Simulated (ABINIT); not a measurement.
An input for ABINIT 10.8.3 (CaO2 (I4/mmm)):

```
acell 3*1.0 Angstrom
rprim 
  -1.640122151100 1.640122151100 3.357568460000
  1.640122151100 -1.640122151100 3.357568460000
  1.640122151100 1.640122151100 -3.357568460000
ntypat 2
znucl 20 8
natom 3
typat 1 2 2
xred 
  0.500000000000 0.500000000000 0.000000000000
  0.887950980000 0.887950980000 0.000000000000
  0.112049020000 0.112049020000 0.000000000000
pp_dirpath "pseudos"
pseudos "Ca.upf, O.upf"
ecut 36
ngkpt 4 4 4
nshiftk 1
shiftk 0 0 0
kptopt 1
chksymbreak 0
istwfk *1
occopt 1
irdwfk 1
optdriver 3
nband 25
ecuteps 3.2
inclvkb 2
awtr 1
symchi 1
indata_prefix "in"
outdata_prefix "out"
tmpdata_prefix "tmp"
```

```sh
OMP_NUM_THREADS=1 mpirun -n 8 abinit run.abi > log
```

Estimate wall time and host memory on 8 MPI ranks of Arm Neoverse V1, shared host.

It took 17 s; on shared hardware allow 8.5 s to 34 s. Peak host memory was 2.8 GiB.

[Paths, hosts, dates, memory and timing lines, banners, echoed tables and standing remarks are left out of the program output.]

[Logs are printed without paths, hosts, clocks, repeated set-up lines and the standing remarks that a program may print on its own settings, such as how far it seeks lower states.]

[Runs of the session that timed out or met a known fault of the program may be left out.]

[Hosts, paths, dates, database ids (printed as entryN), source tags and the programs' standing remarks are cut or masked in the printed files.]

[G0W0 gaps are taken among the corrected bands and points alone; a level outside them can change the order at an edge.]

[Where the unnamed code stands beside ABINIT at settings called matched, ABINIT's density can come from a denser mesh and the files from another edition; pairs whose starting gaps differed by over 0.03 eV were left out, so agreement reads better than it is.]
